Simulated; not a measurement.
SnPS3 (Pc), computed twice by G0W0.

The structure is monoclinic, space group Pc (No. 7). The conventional cell has a = 6.513 Å, b = 7.488 Å, c = 11.310 Å, α = 90.00°, β = 124.00°, γ = 90.00°. Nearest to Sn lie 6 S at 2.88 to 3.17 Å. Sn has 5 S at 2.80 to 3.05 Å nearest. Nearest to P lie 3 S at 2.01 to 2.03 Å and 1 P at 2.20 Å. Nearest to P lie 3 S at 2.02 to 2.04 Å and 1 P at 2.20 Å. Nearest to S lie 1 P at 2.02 Å and 2 Sn at 2.83 to 3.08 Å. S has 1 P at 2.02 Å and 2 Sn at 2.88 to 3.17 Å nearest. Farther neighbours and most contacts between anions are not listed.

```cif
data_structure
_symmetry_space_group_name_H-M 'P 1'
_symmetry_Int_Tables_number 1
_cell_length_a 6.5130
_cell_length_b 7.4880
_cell_length_c 11.3099
_cell_angle_alpha 90.000
_cell_angle_beta 124.002
_cell_angle_gamma 90.000
_cell_volume 457.27
loop_
_atom_site_label
_atom_site_type_symbol
_atom_site_fract_x
_atom_site_fract_y
_atom_site_fract_z
_atom_site_occupancy
Sn1 Sn 0.80460 0.38560 0.52700 1
Sn2 Sn 0.80460 0.61440 0.02700 1
Sn3 Sn 0.24090 0.12450 0.02790 1
Sn4 Sn 0.24090 0.87550 0.52790 1
P5 P 0.87280 0.86080 0.68360 1
P6 P 0.87280 0.13920 0.18360 1
P7 P 0.12660 0.64470 0.81740 1
P8 P 0.12660 0.35530 0.31740 1
S9 S 0.10210 0.05170 0.69420 1
S10 S 0.10210 0.94830 0.19420 1
S11 S 0.90250 0.44800 0.80500 1
S12 S 0.90250 0.55200 0.30500 1
S13 S 0.70380 0.94620 0.77880 1
S14 S 0.70380 0.05380 0.27880 1
S15 S 0.36520 0.74370 0.01490 1
S16 S 0.36520 0.25630 0.51490 1
S17 S 0.64070 0.75110 0.48980 1
S18 S 0.64070 0.24890 0.98980 1
S19 S 0.28590 0.56330 0.71470 1
S20 S 0.28590 0.43670 0.21470 1
```

The cell and positions come from the Crystallography Open Database and are kept as given unless a step says otherwise.

The first (start LDA, 4×2×2 mesh, 742 empty bands, screening to 80 eV, hard PAW files; 1 × NVIDIA GB200 with 16 threads of Arm Neoverse V2, shared host) gave, on its mesh: starting gap 1.80 eV, G0W0 gap 2.45 eV, RPA ε∞ (mean) 8.69, 40 s.

The second gave: starting gap 1.80 eV, G0W0 gap 2.58 eV, RPA ε∞ (mean) 8.65, 6 min.

**Question.** What was changed in the input? Choose among start, files, mesh, bands and cutoff, frequency model or another key.

Changed: empty bands from 742 to 2936 and screening cutoff (eV) from 80.0 to 200.0. The starting gap stayed, which rules out the functional and points to the GW step. Other changes could give like numbers; this is the one that was made.

Limits: not at the basis limit; no spin-orbit coupling; coarse k mesh.

[Paths, hosts, dates, memory and timing lines, banners, echoed tables and standing remarks are left out of the program output.]

[Logs are printed without paths, hosts, clocks, repeated set-up lines and the standing remarks that a program may print on its own settings, such as how far it seeks lower states.]

[Runs of the session that timed out or met a known fault of the program may be left out.]

[Cells called generated may have been cut or substituted from an entry of the Crystallography Open Database or the Materials Project.]

[Hosts, paths, dates, database ids (printed as entryN), source tags and the programs' standing remarks are cut or masked in the printed files.]
